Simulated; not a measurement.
**The hydrogen on a lattice site H_F in LiF (Fm-3m) at charge +1**

How does the lattice of LiF (Fm-3m) respond to H_F at charge +1, and which states lie at the filling edge? The model is a cell of 54 host atoms with 1 F taken out and 1 H put in.

Main program and level: unnamed code; plane-wave PAW DFT, PBEsol and HSE06; relaxation and single points of a defect supercell at fixed charge in a uniform background.

Report form: the programs' logs are mostly left out.

### Step 1. Set-up

The cell holds 54 atoms: 27 Li, 26 F and 1 H. Its edges and angles: a = 8.499 Å, b = 8.499 Å, c = 8.499 Å, α = 60.0°, β = 60.0°, γ = 60.0°. It derives from LiF (space group Fm-3m). Nearest the centre at fractional (0.500, 0.500, 0.500): H28 at 0.00 Å, Li47 at 2.00 Å, Li45 at 2.00 Å, Li51 at 2.00 Å, Li35 at 2.00 Å, Li33 at 2.00 Å, Li29 at 2.00 Å, F44 at 2.83 Å. The cell carries charge +1.

Structure file:

```xyz
54
Lattice="0.0000 6.0099 6.0099 6.0099 0.0000 6.0099 6.0099 6.0099 0.0000" Properties=species:S:1:pos:R:3 pbc="T T T"
Li    0.0000    0.0000    0.0000
F     2.0033    2.0033    2.0033
Li    2.0033    2.0033    0.0000
F     4.0066    4.0066    2.0033
Li    4.0066    4.0066    0.0000
F     6.0099    6.0099    2.0033
Li    2.0033    0.0000    2.0033
F     4.0066    2.0033    4.0066
Li    4.0066    2.0033    2.0033
F     6.0099    4.0066    4.0066
Li    6.0099    4.0066    2.0033
F     8.0132    6.0099    4.0066
Li    4.0066    0.0000    4.0066
F     6.0099    2.0033    6.0099
Li    6.0099    2.0033    4.0066
F     8.0132    4.0066    6.0099
Li    8.0132    4.0066    4.0066
F    10.0165    6.0099    6.0099
Li    0.0000    2.0033    2.0033
F     2.0033    4.0066    4.0066
Li    2.0033    4.0066    2.0033
F     4.0066    6.0099    4.0066
Li    4.0066    6.0099    2.0033
F     6.0099    8.0132    4.0066
Li    2.0033    2.0033    4.0066
F     4.0066    4.0066    6.0099
Li    4.0066    4.0066    4.0066
H     6.0099    6.0099    6.0099
Li    6.0099    6.0099    4.0066
F     8.0132    8.0132    6.0099
Li    4.0066    2.0033    6.0099
F     6.0099    4.0066    8.0132
Li    6.0099    4.0066    6.0099
F     8.0132    6.0099    8.0132
Li    8.0132    6.0099    6.0099
F    10.0165    8.0132    8.0132
Li    0.0000    4.0066    4.0066
F     2.0033    6.0099    6.0099
Li    2.0033    6.0099    4.0066
F     4.0066    8.0132    6.0099
Li    4.0066    8.0132    4.0066
F     6.0099   10.0165    6.0099
Li    2.0033    4.0066    6.0099
F     4.0066    6.0099    8.0132
Li    4.0066    6.0099    6.0099
F     6.0099    8.0132    8.0132
Li    6.0099    8.0132    6.0099
F     8.0132   10.0165    8.0132
Li    4.0066    4.0066    8.0132
F     6.0099    6.0099   10.0165
Li    6.0099    6.0099    8.0132
F     8.0132    8.0132   10.0165
Li    8.0132    8.0132    8.0132
F    10.0165   10.0165   10.0165
```

Known beforehand: the electronic dielectric constant, 2.09, and the static one, 9.46, from a response run on this crystal (DFPT, PBEsol) at that run's own cell.

The cell's shortest repeat is 8.5 Å.

The total moment is held at 1 μB.

### Step 2. Geometry, PBEsol

Each atom starts 0.05 Å or so off its site in a random direction: a symmetric start keeps its symmetry, and would miss off-centre moves and Jahn–Teller distortions. Forces are taken at one point at (¼, ¼, ¼). The cell holds 1 electron fewer than the neutral one, with a uniform background that keeps it neutral on the whole. The electron count is odd, so at least one spin is unpaired; this run locks the moment at 1 μB.

qp1_M1.relax/input.yaml

```yaml
crystal:
  lattice:
    - [0.0, 2.00329385, 2.00329385]
    - [2.00329385, 0.0, 2.00329385]
    - [2.00329385, 2.00329385, 0.0]
  atoms:
    - { symbol: Li, position: [0.0, 0.0, 0.0] }
    - { symbol: F, position: [0.5, 0.5, 0.5] }
  supercell: [3, 3, 3]
  defects: [{ substitution: { at: 27, symbol: H } }]
total_charge: 1
basis:
  ecutwfc: 420
  xc_grid: 2
hamiltonian:
  xc: pbesol
  pseudopotentials: { kind: paw, paw: { folder: soft_1 }, xc_functional: pbe }
kpoints:
  mp_grid: { grid: [1, 1, 1], shift: [0.25, 0.25, 0.25] }
magnetization:
  spin_polarized: true
  initial_magnetization: 1
  spin_locking: { lock_magnetization: hard }
scf:
  occupations: { method: fixed }
  max_iter: 80
output:
  forces: true
  charged_corrections:
    epsilon: 2.09
    static_epsilon: 9.46
    defect_position: [0.5, 0.5, 0.5]
relax:
  f_tol: 0.02
  max_steps: 60
  random_displacement: { amplitude: 0.05, seed: 3660 }
checkpoint:
  write: "../qp1_M1.relax.run"
  compress: false
  write_wavefunctions: true
  write_every: 100000
```

Launch:

```sh
$ dft run input.yaml --threads 4 --pin off --max-ram 14131MiB --backend cpu --events-out ev --progress --plain --runs-dir out
```

It took 34 s on 4 threads of Arm Neoverse V1, shared host; peak memory 1.2 GiB; 2.1 min of CPU time.

Step by step:

| step | energy less that of the first step (eV) | largest force component (eV/Å) |
| --- | --- | --- |
| 1 | 0.0000 | 1.4622 |
| 2 | -0.9468 | 0.7253 |
| 3 | -1.2743 | 0.1160 |
| 4 | -1.2831 | 0.0058 |
| 5 | -1.2831 | 0.0058 |

The atoms that moved most (Å, from the sites as typed, ahead of the random displacement, the mean shift of all atoms taken out):

| atom | dx | dy | dz | length |
| --- | --- | --- | --- | --- |
| Li33 | 0.000 | -0.202 | -0.001 | 0.202 |
| Li47 | 0.000 | 0.202 | 0.000 | 0.202 |
| Li45 | -0.202 | -0.001 | 0.000 | 0.202 |
| Li35 | 0.202 | 0.000 | 0.001 | 0.202 |
| Li29 | 0.000 | 0.000 | -0.202 | 0.202 |
| Li51 | 0.001 | 0.001 | 0.201 | 0.201 |
| F46 | 0.000 | -0.038 | -0.038 | 0.054 |
| F26 | 0.038 | 0.037 | 0.000 | 0.053 |

The largest force component ends at 0.0058 eV/Å, within the tolerance of 0.02 eV/Å. The energy fell by 1.28 eV, counted from the randomly displaced start.

Neighbours of H28 at the end:

| atom | distance (Å) |
| --- | --- |
| Li29 | 2.203 |
| Li35 | 2.204 |
| Li33 | 2.204 |
| Li51 | 2.207 |
| Li45 | 2.207 |
| Li47 | 2.207 |
| F10 | 2.778 |
| F12 | 2.779 |
| F16 | 2.779 |
| F26 | 2.780 |
| F30 | 2.781 |
| F22 | 2.781 |
| F24 | 2.781 |
| F34 | 2.781 |
| F32 | 2.781 |
| F46 | 2.782 |

### Step 3. Geometry, HSE06

A change of functional changes the forces, most of all where a carrier localises, so the structure is relaxed again under HSE06.

The sampling is now the zone centre alone.

qp1_M1.hrelax/input.yaml

```yaml
crystal:
  checkpoint: "../qp1_M1.relax.run"
  host: checkpoint
total_charge: 1
basis:
  ecutwfc: 420
  xc_grid: 2
hamiltonian:
  xc: hse06
  pseudopotentials: { kind: paw, paw: { folder: soft_1 } }
kpoints:
  mp_grid: { grid: [1, 1, 1] }
magnetization:
  spin_polarized: true
  initial_magnetization: 1
  spin_locking: { lock_magnetization: hard }
scf:
  occupations: { method: fixed }
  max_iter: 80
output:
  forces: true
  charged_corrections:
    epsilon: 2.09
    static_epsilon: 9.46
    defect_position: [0.5, 0.5, 0.5]
relax:
  f_tol: 0.03
  max_steps: 40
  escape_saddle: false
checkpoint:
  read: "../qp1_M1.relax.run"
  write: "../qp1_M1.hrelax.run"
  compress: false
  write_wavefunctions: true
  write_every: 100000
```

The job ended after 2.4 min (4 threads; peak memory 1.2 GiB).

Relaxation path:

| step | energy less that of the first step (eV) | largest force component (eV/Å) |
| --- | --- | --- |
| 1 | 0.0000 | 0.1033 |
| 2 | -0.0026 | 0.0519 |
| 3 | -0.0037 | 0.0028 |

The atoms that moved most (Å):

| atom | dx | dy | dz | length |
| --- | --- | --- | --- | --- |
| Li51 | -0.001 | 0.000 | 0.013 | 0.013 |
| Li35 | 0.013 | 0.000 | 0.000 | 0.013 |
| Li29 | 0.000 | 0.000 | -0.013 | 0.013 |
| Li45 | -0.013 | 0.000 | 0.000 | 0.013 |
| Li47 | 0.000 | 0.012 | 0.000 | 0.012 |
| Li33 | 0.000 | -0.012 | 0.001 | 0.012 |

The largest force component ends at 0.0028 eV/Å, within the tolerance of 0.03 eV/Å. The energy fell by 0.00 eV.

Neighbours of H28 at the end:

| atom | distance (Å) |
| --- | --- |
| Li33 | 2.218 |
| Li29 | 2.218 |
| Li35 | 2.218 |
| Li45 | 2.218 |
| Li47 | 2.218 |
| Li51 | 2.218 |
| F46 | 2.781 |
| F26 | 2.781 |
| F10 | 2.781 |
| F16 | 2.781 |
| F12 | 2.781 |
| F24 | 2.781 |
| F22 | 2.781 |
| F34 | 2.781 |
| F30 | 2.781 |
| F32 | 2.781 |

### Step 4. Single point on the relaxed structure

This run also reports how far each state near the gap is spread, and the spin density at the nuclei.

qp1_M1.hyb/input.yaml

```yaml
crystal:
  checkpoint: "../qp1_M1.hrelax.run"
  host: checkpoint
total_charge: 1
basis:
  ecutwfc: 420
  xc_grid: 2
hamiltonian:
  xc: hse06
  pseudopotentials: { kind: paw, paw: { folder: soft_1 } }
kpoints:
  mp_grid: { grid: [1, 1, 1] }
magnetization:
  spin_polarized: true
  initial_magnetization: 1
  spin_locking: { lock_magnetization: hard }
scf:
  occupations: { method: fixed }
  max_iter: 80
output:
  forces: true
  charged_corrections:
    epsilon: 2.09
    static_epsilon: 9.46
    defect_position: [0.5, 0.5, 0.5]
  eigenvalues: true
  eigenstates: { localisation: true }
  populations: true
  efg: {}
  write_density: true
  write_potential: true
  volumetric_format: npy
checkpoint:
  read: "../qp1_M1.hrelax.run"
  write: "../qp1_M1.hyb.run"
  compress: false
  write_wavefunctions: false
  write_every: 100000
```

Elapsed: 52 s, on 4 threads; peak memory 1.1 GiB.

States next to the filling edge at the first k-point, on the run's own zero (eigenstates.tsv). The participation number counts the atoms that a state is spread over, of 54; bands count from 0.

| spin | band | energy (eV) | occupation | participation | largest share on | share |
| --- | --- | --- | --- | --- | --- | --- |
| down | 125 | -0.833 | 1.00 | 13.8 | F4 | 0.13 |
| down | 126 | -0.833 | 1.00 | 13.7 | F20 | 0.14 |
| down | 127 | -0.833 | 1.00 | 13.7 | F2 | 0.14 |
| down | 128 | -0.731 | 1.00 | 26.3 | F4 | 0.06 |
| down | 129 | -0.731 | 1.00 | 26.3 | F20 | 0.06 |
| down | 130 | -0.731 | 1.00 | 26.3 | F2 | 0.06 |
| down | 131 | 4.800 | 0.00 | 2.1 | H28 | 0.68 |
| down | 132 | 11.156 | 0.00 | 51.9 | Li3 | 0.02 |
| down | 133 | 12.246 | 0.00 | 30.7 | H28 | 0.09 |
| down | 134 | 12.246 | 0.00 | 30.0 | H28 | 0.09 |
| down | 135 | 12.246 | 0.00 | 30.9 | H28 | 0.09 |
| up | 126 | -0.837 | 1.00 | 13.5 | F4 | 0.14 |
| up | 127 | -0.837 | 1.00 | 13.5 | F20 | 0.14 |
| up | 128 | -0.837 | 1.00 | 13.4 | F2 | 0.14 |
| up | 129 | -0.737 | 1.00 | 25.9 | F4 | 0.06 |
| up | 130 | -0.737 | 1.00 | 25.9 | F20 | 0.07 |
| up | 131 | -0.737 | 1.00 | 25.9 | F2 | 0.06 |
| up | 132 | 11.063 | 0.00 | 52.6 | Li3 | 0.02 |
| up | 133 | 11.859 | 0.00 | 12.9 | H28 | 0.23 |
| up | 134 | 11.859 | 0.00 | 12.8 | H28 | 0.23 |
| up | 135 | 11.860 | 0.00 | 12.9 | H28 | 0.23 |
| up | 136 | 12.408 | 0.00 | 33.4 | F24 | 0.05 |

Under HSE06 at the zone centre alone, the highest filled state is spin down, spread over 26 of 54 atoms, and the lowest empty one, 5.53 eV above it, is spin down, spread over 2 of 54 atoms.

Löwdin populations of the atoms near the centre, and their excess over far atoms of the same element, which can also hold differences between inequivalent host sites (the log counts sites from 0):

| atom | distance from the centre (Å) | electrons | excess |
| --- | --- | --- | --- |
| H28 | 0.01 | 0.953 | - |
| Li45 | 2.21 | 2.206 | 0.001 |
| Li33 | 2.21 | 2.206 | 0.001 |
| Li51 | 2.22 | 2.206 | 0.001 |
| Li29 | 2.22 | 2.206 | 0.001 |
| Li47 | 2.22 | 2.206 | 0.001 |
| Li35 | 2.22 | 2.206 | 0.001 |
| F26 | 2.77 | 7.736 | -0.005 |

The largest moments in the atoms' spheres: H28 0.72, F46 0.01, F26 0.01, F10 0.01, F16 0.01, F24 0.01 μB.

Contact couplings A = (2/3) μ0 ge μB gN μN ρs / (2S h), for each element's most abundant magnetic isotope:

| atom | isotope | distance from the centre (Å) | contact spin density (e/Å³) | A (MHz) |
| --- | --- | --- | --- | --- |
| H28 | 1H | 0.01 | 2.20 | 1455.3 |
| F46 | 19F | 2.78 | 0.0508 | 31.7 |
| F26 | 19F | 2.77 | 0.0508 | 31.7 |
| F10 | 19F | 2.78 | 0.0508 | 31.7 |
| F16 | 19F | 2.78 | 0.0508 | 31.7 |
| F24 | 19F | 2.78 | 0.0508 | 31.7 |
| F12 | 19F | 2.79 | 0.0508 | 31.6 |
| F22 | 19F | 2.78 | 0.0508 | 31.6 |
| F32 | 19F | 2.78 | 0.0508 | 31.6 |
| F30 | 19F | 2.79 | 0.0507 | 31.6 |

Spin density in the ac plane at fractional y = 0.500, through the centre, with atoms of F and H within 0.45 Å of it.

Values in units of 1e-1 e/Å³, 13 rows by 16 columns, each cell a mean:
```
0.0 0.0 0.0 0.0 0.0 0.0 0.0 0.0 0.0 0.0 0.0 0.0 0.0 0.0 0.0 0.0
0.0 0.0 0.1 0.0 0.0 0.0 0.0 0.0 0.1 0.0 0.0 0.0 0.0 0.0 0.0 0.0
0.0 0.0 0.0 0.2 0.0 0.0 0.0 0.1 0.2 0.0 0.0 0.0 0.0 0.0 0.0 0.0
0.0 0.0 0.0 0.0 0.0 0.0 0.0 0.0 0.0 0.0 0.0 0.0 0.0 0.0 0.0 0.0
0.0 0.0 0.0 0.0 0.0 0.1 0.4 0.4 0.2 0.0 0.0 0.0 0.0 0.0 0.0 0.0
0.0 0.0 0.0 0.0 0.0 0.2 1.1 3.3 2.4 0.5 0.0 0.0 0.0 0.0 0.0 0.0
0.0 0.0 0.1 0.2 0.0 0.1 0.7 4.8 7.9 1.9 0.3 0.0 0.1 0.2 0.1 0.0
0.0 0.0 0.0 0.0 0.0 0.0 0.1 0.7 1.8 1.3 0.3 0.0 0.0 0.0 0.0 0.0
0.0 0.0 0.0 0.0 0.0 0.0 0.0 0.0 0.1 0.2 0.1 0.0 0.0 0.0 0.0 0.0
0.0 0.0 0.0 0.0 0.0 0.0 0.0 0.0 0.0 0.0 0.0 0.0 0.0 0.0 0.0 0.0
0.0 0.0 0.0 0.0 0.0 0.0 0.0 0.1 0.2 0.0 0.0 0.0 0.1 0.1 0.0 0.0
0.0 0.0 0.0 0.0 0.0 0.0 0.0 0.0 0.1 0.0 0.0 0.0 0.0 0.0 0.0 0.0
0.0 0.0 0.0 0.0 0.0 0.0 0.0 0.0 0.0 0.0 0.0 0.0 0.0 0.0 0.0 0.0
```
Columns run along a (8.5 Å), rows up along c (8.5 Å). Atoms in or near the plane, at fractional coordinates: F at (0.17, 0.17), F at (0.17, 0.50), F at (0.17, 0.83), F at (0.50, 0.17), H at (0.50, 0.50), F at (0.50, 0.83), F at (0.83, 0.17), F at (0.83, 0.50), F at (0.83, 0.83).

Valence density in the ac plane at fractional y = 0.500, through the centre, with atoms of F and H within 0.45 Å of it. It is the smooth field of the valence electrons, not physical close to the nuclei.

Ten even steps from '_' (0 e/Å³) to '@' (12 e/Å³), each cell a mean:
```
________________________________________________
______________________________________..________
____..==--..________::==--__________::++--..____
____..**@@--________::##%%--________..##@@--____
______--%%++..________==%%++..________--##==..__
________::::..__________::::____________....____
________________________________________________
________________________________________________
________________________________________________
______..______________________________..________
____..====..________________________::++--______
____..**@@==________________________::%%%%--____
______--##++..________________________==##==____
________..::..__________________________::..____
________________________________________________
________________________________________________
________________________________________________
______..____________....____________....________
____::==--__________::++==..________::++--..____
____::##@@--________..##@@==________::%%@@--____
______--##==..________--**==..________--**--____
________::::____________....____________....____
________________________________________________
________________________________________________
```
Columns run along a (8.5 Å), rows up along c (8.5 Å). Atoms in or near the plane, at fractional coordinates: F at (0.17, 0.17), F at (0.17, 0.50), F at (0.17, 0.83), F at (0.50, 0.17), H at (0.50, 0.50), F at (0.50, 0.83), F at (0.83, 0.17), F at (0.83, 0.50), F at (0.83, 0.83).

(Part 1 of 2 ends here.)

[Logs are printed without paths, hosts, clocks, repeated set-up lines and the standing remarks that a program may print on its own settings, such as how far it seeks lower states.]

[Hosts, paths, dates, database ids (printed as entryN), source tags and the programs' standing remarks are cut or masked in the printed files.]

[A defect's name tells the site on which it was built; relaxed atoms can leave that site.]

[For some hosts the program warned that the k-mesh of the response run may be too coarse for force constants and the static dielectric constant; such warnings are not shown here.]
